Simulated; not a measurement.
# MgF2 (P4_2/mnm): Lu_Mg, q = −1, part 2 of 2

One charge state (−1) of a substitutional impurity in MgF2 (P4_2/mnm), run in a cell of 72 host atoms with 1 Mg taken out and 1 Lu put in.

Plane-wave PAW DFT, PBEsol; relaxation and single points of a defect supercell at fixed charge in a uniform background.

So far: The structure; Relaxation, PBEsol.

### 3. Single point

Level of this step: plane-wave PAW DFT, PBEsol; single point of a charged defect supercell on the structure relaxed with PBEsol; PAW set soft_1.

The relaxed structure is kept and the sampling changed to a 2×2×2 shifted mesh. This run also reports how far each state near the gap is spread.

The sampling is now a 2×2×2 shifted mesh.

File qm1.point/input.yaml:

```yaml
crystal:
  checkpoint: "../qm1.relax.run"
  host: checkpoint
total_charge: -1
basis:
  ecutwfc: 420
  xc_grid: 2
hamiltonian:
  xc: pbesol
  pseudopotentials: { kind: paw, paw: { folder: soft_1 }, xc_functional: pbe }
kpoints:
  mp_grid: { grid: [2, 2, 2], shift: [0.5, 0.5, 0.5] }
scf:
  occupations: { method: fermi_dirac, width: 0.01 }
  max_iter: 100
output:
  forces: true
  eigenvalues: true
  charged_corrections:
    epsilon: [2.03, 2.03, 2.06]
    static_epsilon: [5.73, 5.73, 4.84]
    defect_position: [0.5, 0.5, 0.666667]
  eigenstates: { localisation: true }
  populations: true
  band_densities: [{ bands: [v1, v1] }, { bands: [c1, c1] }]
  write_density: true
  write_potential: true
  volumetric_format: npy
checkpoint:
  read: "../qm1.relax.run"
  write: "../qm1.point.run"
  compress: false
  write_wavefunctions: false
  write_every: 100000
```

Started as:

```
dft run input.yaml --threads 4 --pin off --max-ram 7536MiB --backend cpu --events-out ev --progress --plain --runs-dir out
```

Numbers of over 12 decimals in the logs are rounded to 6 here.

The program printed:

```text
[...]
crystal.checkpoint: the structure is that of <dir>, a `relax` run, at its step 6: its result, under pbesol at a charge of -1 e; 72 atoms read, 0 with a starting moment; crystal.structure_sha256 for this input is
Lu: projections on atomic orbitals take those of the free atom [Kr 4d10] 4f14 5s2 5p6 5d1 6s2, of charge +0.00 (hamiltonian.pseudopotentials.projection_atoms); the dataset's partial waves leave at most 4.6e-5 of an orbital's norm unspanned inside its sphere
[...]
Crystal: 72 atoms, lattice volume = 791.292 Å³
Basis set: ecut = 420 eV, 15483 PW (Γ), exchange–correlation on 128×128×128 points (8 copies of the dense FFT grid, shifted against one another)
Bands: 368, of which v1, the nominal top of the filled ones, is band 296 counted from 1 (295 counted from 0)
Symmetry: 1 space group operations
[...]
k-points: 4 of 8 (time reversal used)
[...]
Stability of the state it starts from, as read at its close in the unpolarized treatment: not read negative (Ritz values of 1 − χ₀K, real part plus size of imaginary part, from 1.1 to 1.4, by its mixing steps under no symmetry)
[...]
iter 1 solved again at ethr=1.75e-7 eV; its pass at ethr=3.10e-3 eV (dr2=1.04e-3 eV) is discarded
[...]
SCF iter   7: F=-97118.752057 eV  HF=-97118.752057 eV  |F-HF|=2.47e-9  |Δ(HF+E_count)|=   3.51e-8  Δρ=1.15e-6  dr2=8.95e-9  ethr=1.69e-11  ⟨swp⟩=11.8  Hψ=10424  notcnv=0
SCF 1 converged in 7 iterations: F = -97118.752057 eV  dr2 = 8.95e-9
[...]
SCF converged after 7 iterations
Free energy (F): -97118.752057 eV
[...]
Internal energy: -97118.752057 eV  (E = F + TS)
E sigma→0 (E₀):  -97118.752057 eV
Fermi energy:    10.215038 eV
[...]
--- Forces (eV/Å), atoms counted from 1 ---
  atom   1  Mg     0.00390224     0.00384520     0.00168539
  atom   2  Mg    -0.00125649    -0.00033570     0.00589050
  [... 12 atoms left out ...]
  atom  15  F     -0.00652974    -0.00653978     0.00525517
  [... 12 atoms left out ...]
  atom  28  F     -0.00151161     0.00440047     0.01976545
  [... 5 atoms left out ...]
  atom  34  F     -0.00487746     0.00185891    -0.01968545
  [... 13 atoms left out ...]
  atom  48  F      0.00481172    -0.00161096     0.01968815
  [... 2 atoms left out ...]
  atom  51  F      0.00183530    -0.00795464     0.00174227
  [... 2 atoms left out ...]
  atom  54  F      0.00160651    -0.00472090    -0.01898892
  [... 1 atom left out ...]
  atom  56  Mg     0.00165526     0.00165632     0.01322943
  [... 5 atoms left out ...]
  atom  62  Mg    -0.00143980    -0.00033893    -0.01233065
  [... 5 atoms left out ...]
  atom  68  Lu     0.00070684     0.00128497    -0.00101421
  [... 2 atoms left out ...]
  atom  71  F      0.00581633     0.00608515    -0.00457407
  [... 1 atom left out ...]
  max |Σ_I F_I| component: 3.20e-6 eV/Å
[...]
F Makov-Payne    = n/a  (the rows are of the electrons' constant alone; dft place-levels tells what screens the charge)
[...]
--- Band table (eV) ---
[...]
[... further k-points left out ...]
--- Löwdin populations: 72 sites ---
  site symbol       q [e]
     0     Mg      8.3801
     1     Mg      8.3725
  [... 12 atoms left out ...]
    14      F      7.6079
  [... 12 atoms left out ...]
    27      F      7.6264
  [... 5 atoms left out ...]
    33      F      7.6263
  [... 13 atoms left out ...]
    47      F      7.6264
  [... 2 atoms left out ...]
    50      F      7.7755
  [... 2 atoms left out ...]
    53      F      7.6264
  [... 1 atom left out ...]
    55     Mg      8.4024
  [... 5 atoms left out ...]
    61     Mg      8.4023
  [... 5 atoms left out ...]
    67     Lu     24.1107
  [... 2 atoms left out ...]
    70      F      7.6080
  [... 1 atom left out ...]
  spilling = 0.004157 (of n_electrons = 592.000000)
--- Band densities, each state counted as filled ---
  window                                       electrons  max residual (eV)  cut levels
  bands: [v1, v1]                               2.000000             1.8e-9           0
  bands: [c1, c1]                               2.000000             1.3e-4           0
```

Wall time 1.9 min (4 threads of Arm Neoverse V1, shared host); peak memory 4.8 GiB; 7.4 min of CPU time.

Reading the cycles: dr2 is the Hartree energy of the density residual (eV), the measure of convergence; HF is the Harris–Foulkes estimate of the energy, which meets the free energy F at convergence.

Under PBEsol at a 2×2×2 shifted mesh the largest force component on this structure is 0.02 eV/Å.

States next to the filling edge at the first k-point, on the run's own zero (eigenstates.tsv). The participation number counts the atoms that a state is spread over, of 72; bands count from 0.

```
spin  band  energy (eV)  occupation  participation  largest share on  share
both   290        2.481        2.00            1.7              Lu68   0.77
both   291        2.514        2.00            3.1              Lu68   0.56
both   292        2.599        2.00            1.3              Lu68   0.88
both   293        2.696        2.00            1.4              Lu68   0.84
both   294        2.742        2.00            1.5              Lu68   0.81
both   295        9.830        2.00           39.5              Lu68   0.10
both   296       10.650        0.00            7.4              Lu68   0.35
both   297       11.150        0.00           11.9              Lu68   0.26
both   298       11.243        0.00            8.1              Lu68   0.33
both   299       11.269        0.00           10.7              Lu68   0.28
both   300       11.274        0.00            7.9              Lu68   0.34
```

Under PBEsol at the first k-point of a 2×2×2 shifted mesh, the highest filled state is spread over 39 of 72 atoms, and the lowest empty one, 0.82 eV above it, is spread over 7 of 72 atoms.

Löwdin populations of the atoms near the centre, and their excess over far atoms of the same element, which can also hold differences between inequivalent host sites (the log counts sites from 0):

```
atom  distance from the centre (Å)  electrons  excess
Lu68                          0.00     24.111       -
 F71                          2.11      7.608  -0.173
 F15                          2.11      7.608  -0.173
 F48                          2.16      7.626  -0.155
 F28                          2.16      7.626  -0.155
 F54                          2.17      7.626  -0.155
 F34                          2.17      7.626  -0.155
Mg62                          3.17      8.402   0.022
```

Smooth density of the highest filled band in the ab plane at fractional z = 0.667, through the centre, with atoms of Mg and F and Lu within 0.45 Å of it.

Values in Å⁻³, 13 rows by 16 columns, each cell a mean:
```
0.002 0.002 0.003 0.003 0.002 0.002 0.002 0.002 0.003 0.003 0.004 0.003 0.002 0.001 0.001 0.001
0.003 0.003 0.003 0.003 0.001 0.014 0.008 0.002 0.004 0.004 0.003 0.002 0.001 0.011 0.004 0.001
0.003 0.003 0.003 0.003 0.001 0.020 0.010 0.004 0.006 0.004 0.003 0.002 0.001 0.005 0.002 0.001
0.003 0.002 0.003 0.002 0.005 0.009 0.013 0.015 0.010 0.003 0.004 0.001 0.001 0.002 0.002 0.003
0.003 0.002 0.029 0.015 0.008 0.024 0.041 0.041 0.016 0.003 0.026 0.006 0.002 0.003 0.003 0.004
0.002 0.002 0.002 0.003 0.012 0.033 0.066 0.043 0.007 0.002 0.004 0.004 0.005 0.004 0.004 0.003
0.003 0.003 0.004 0.006 0.010 0.018 0.019 0.006 0.006 0.028 0.029 0.015 0.007 0.004 0.003 0.002
0.003 0.004 0.004 0.004 0.003 0.005 0.002 0.004 0.036 0.072 0.042 0.017 0.003 0.009 0.002 0.003
0.003 0.003 0.003 0.002 0.002 0.023 0.008 0.008 0.027 0.034 0.024 0.011 0.004 0.034 0.004 0.003
0.003 0.002 0.001 0.001 0.001 0.002 0.002 0.007 0.011 0.009 0.005 0.004 0.002 0.001 0.002 0.003
0.002 0.001 0.011 0.002 0.002 0.003 0.004 0.005 0.004 0.005 0.034 0.005 0.002 0.003 0.003 0.003
0.002 0.001 0.007 0.002 0.002 0.003 0.004 0.004 0.003 0.002 0.006 0.002 0.002 0.003 0.003 0.003
0.001 0.001 0.001 0.002 0.003 0.003 0.004 0.003 0.003 0.003 0.003 0.003 0.003 0.003 0.002 0.002
```
Columns run along a (9.3 Å), rows up along b (9.3 Å). Atoms in or near the plane, at fractional coordinates: Mg at (0.00, 0.00), F at (0.34, 0.34), F at (0.15, 0.15), Mg at (0.00, 0.50), F at (0.35, 0.85), F at (0.15, 0.65), Mg at (0.50, 0.00), F at (0.85, 0.35), F at (0.65, 0.15), Lu at (0.50, 0.50), F at (0.85, 0.85), F at (0.66, 0.66).

Smooth density of the lowest empty band in the ab plane at fractional z = 0.667, through the centre, with atoms of Mg and F and Lu within 0.45 Å of it.

Values in Å⁻³, 13 rows by 16 columns, each cell a mean:
```
0.00 0.00 0.00 0.00 0.00 0.00 0.00 0.00 0.00 0.00 0.00 0.00 0.00 0.00 0.00 0.00
0.00 0.00 0.00 0.00 0.00 0.02 0.00 0.00 0.00 0.00 0.00 0.00 0.00 0.01 0.00 0.00
0.00 0.00 0.00 0.00 0.00 0.02 0.01 0.00 0.00 0.00 0.00 0.00 0.00 0.00 0.00 0.00
0.00 0.00 0.00 0.00 0.00 0.01 0.02 0.02 0.01 0.00 0.00 0.00 0.00 0.00 0.00 0.00
0.00 0.01 0.02 0.01 0.01 0.04 0.10 0.10 0.03 0.00 0.01 0.00 0.00 0.00 0.00 0.00
0.00 0.00 0.00 0.00 0.02 0.07 0.22 0.24 0.02 0.00 0.00 0.00 0.00 0.00 0.00 0.00
0.00 0.00 0.00 0.00 0.01 0.03 0.06 0.05 0.08 0.12 0.06 0.02 0.00 0.00 0.00 0.00
0.00 0.00 0.00 0.00 0.00 0.00 0.00 0.01 0.16 0.25 0.10 0.03 0.00 0.01 0.00 0.00
0.00 0.00 0.00 0.00 0.00 0.01 0.00 0.01 0.05 0.07 0.04 0.01 0.00 0.03 0.01 0.00
0.00 0.00 0.00 0.00 0.00 0.00 0.00 0.00 0.01 0.01 0.01 0.00 0.00 0.00 0.00 0.00
0.00 0.00 0.00 0.00 0.00 0.00 0.00 0.00 0.00 0.00 0.03 0.00 0.00 0.00 0.00 0.00
0.00 0.00 0.01 0.00 0.00 0.00 0.00 0.00 0.00 0.00 0.01 0.00 0.00 0.00 0.00 0.00
0.00 0.00 0.00 0.00 0.00 0.00 0.00 0.00 0.00 0.00 0.00 0.00 0.00 0.00 0.00 0.00
```
Columns run along a (9.3 Å), rows up along b (9.3 Å). Atoms in or near the plane, at fractional coordinates: Mg at (0.00, 0.00), F at (0.34, 0.34), F at (0.15, 0.15), Mg at (0.00, 0.50), F at (0.35, 0.85), F at (0.15, 0.65), Mg at (0.50, 0.00), F at (0.85, 0.35), F at (0.65, 0.15), Lu at (0.50, 0.50), F at (0.85, 0.85), F at (0.66, 0.66).

Valence density in the ab plane at fractional z = 0.667, through the centre, with atoms of Mg and F and Lu within 0.45 Å of it. It is the smooth field of the valence electrons, not physical close to the nuclei.

Ten steps, logarithmic in the rise over the least value, from '_' (0 e/Å³) to '@' (35 e/Å³), each cell a mean:
```
%%++..________________::####++__________________::##
::..__________..::--::..::::..__________..::--::..::
______________--++**==::________________::++**++::__
____________..--**##++::______________..--**##**::__
______________::++++==..________________::==++==..__
______....____..::::..__________......____..::..____
____..--==::..________________..--==--..____________
__..--**##==::________________--**##**::____________
__..==**##++::______________..::**##++::____________
__..::====--..________..----::::--==--..____________
**--......__________..==####**::....____________..++
%%**..______________::**@@@@%%==..______________--##
%%++..______________::++%%@@##--..______________::##
--..__________..::::::--++++==::________..::--::..::
____________..--++++--........__________::++**==::__
____________..==####++::______________..--**##++::__
____________..--****==..________________::++++==..__
________..____..::::..__________....____..::::..____
____..----::..________________..----::..____________
__..--****==..______________..--****++::____________
__..==**##++::______________..--**##++::____________
__..::==++--..______________..::====--..____________
++--......____________..==++--......____________..==
@@**..________________--%%%%**..________________--%%
```
Columns run along a (9.3 Å), rows up along b (9.3 Å). Atoms in or near the plane, at fractional coordinates: Mg at (0.00, 0.00), F at (0.34, 0.34), F at (0.15, 0.15), Mg at (0.00, 0.50), F at (0.35, 0.85), F at (0.15, 0.65), Mg at (0.50, 0.00), F at (0.85, 0.35), F at (0.65, 0.15), Lu at (0.50, 0.50), F at (0.85, 0.85), F at (0.66, 0.66).

From the caveats of place-levels on the PBEsol run of this state at a 2×2×2 shifted mesh, each cut to its opening words:

- charge −1: it parts from the run at its places by a charge that spreads by about 2.2 Å along one vector (1.6 Å or more is wide), by the spins about the atoms, where the [...]
- charge −1: a band-filling correction moves a carrier to the host's band edge, which changes its energy by -0.592 eV
- charge −1: its displacements don't fall off away from the defect: farther atoms stand 0.012 Å off the host's places

### 4. Results

* charge: −1
* total moment: none, the run has no spin polarisation
* energy gained in the first finished relaxation of this state as set up: 2.15 eV, from the randomly displaced start
* largest displacement from the ideal sites: 0.19 Å
* neighbours of Lu68: F 2.11, F 2.11, F 2.17, F 2.17, F 2.17, F 2.17 Å
* move of Lu68 off its site: 0.00 Å
* highest filled state at the first k-point: spread over 39 of 72 atoms
* lowest empty state at the first k-point: 0.82 eV above it, spread over 7 of 72 atoms

At charge −1 the cell relaxes by 2.15 eV from its start (a figure that depends in part on that start) in its first finished relaxation; after the last one (PBEsol) atoms stand up to 0.19 Å from the ideal sites; at the first k-point the highest filled state is spread over 39 of 72 atoms and the lowest empty one lies 0.82 eV above it. place-levels (PBEsol) holds charge −1 at 0 μB (lowest) and 2 μB (0.52 eV over the lowest), and puts (0/−1) at 6.98 eV (with band filling) above the valence top, with a gap of 6.89 eV. The energy fell by 2.150 eV from the randomly displaced start; against the sites as typed, F34 ends farthest off, by 0.19 Å, once the mean shift is taken out. Against a neutral run at the same places, place-levels reads the difference in charge as wide (2.20 Å where it is widest against the cell, wide from 1.61 Å); the carrier so read can be that of either run. Under PBEsol at a 2×2×2 shifted mesh, the place-levels run that reads this state adds a band-filling term of -0.59 eV, which it does where it finds carriers beyond a band edge of the host. What this leaves open: PBEsol makes the gap too small and tends to spread out bound carriers; spin–orbit coupling, which can matter with heavy atoms, is left out.

[Logs are printed without paths, hosts, clocks, repeated set-up lines and the standing remarks that a program may print on its own settings, such as how far it seeks lower states.]

[Hosts, paths, dates, database ids (printed as entryN), source tags and the programs' standing remarks are cut or masked in the printed files.]

[A defect's name tells the site on which it was built; relaxed atoms can leave that site.]

[For some hosts the program warned that the k-mesh of the response run may be too coarse for force constants and the static dielectric constant; such warnings are not shown here.]
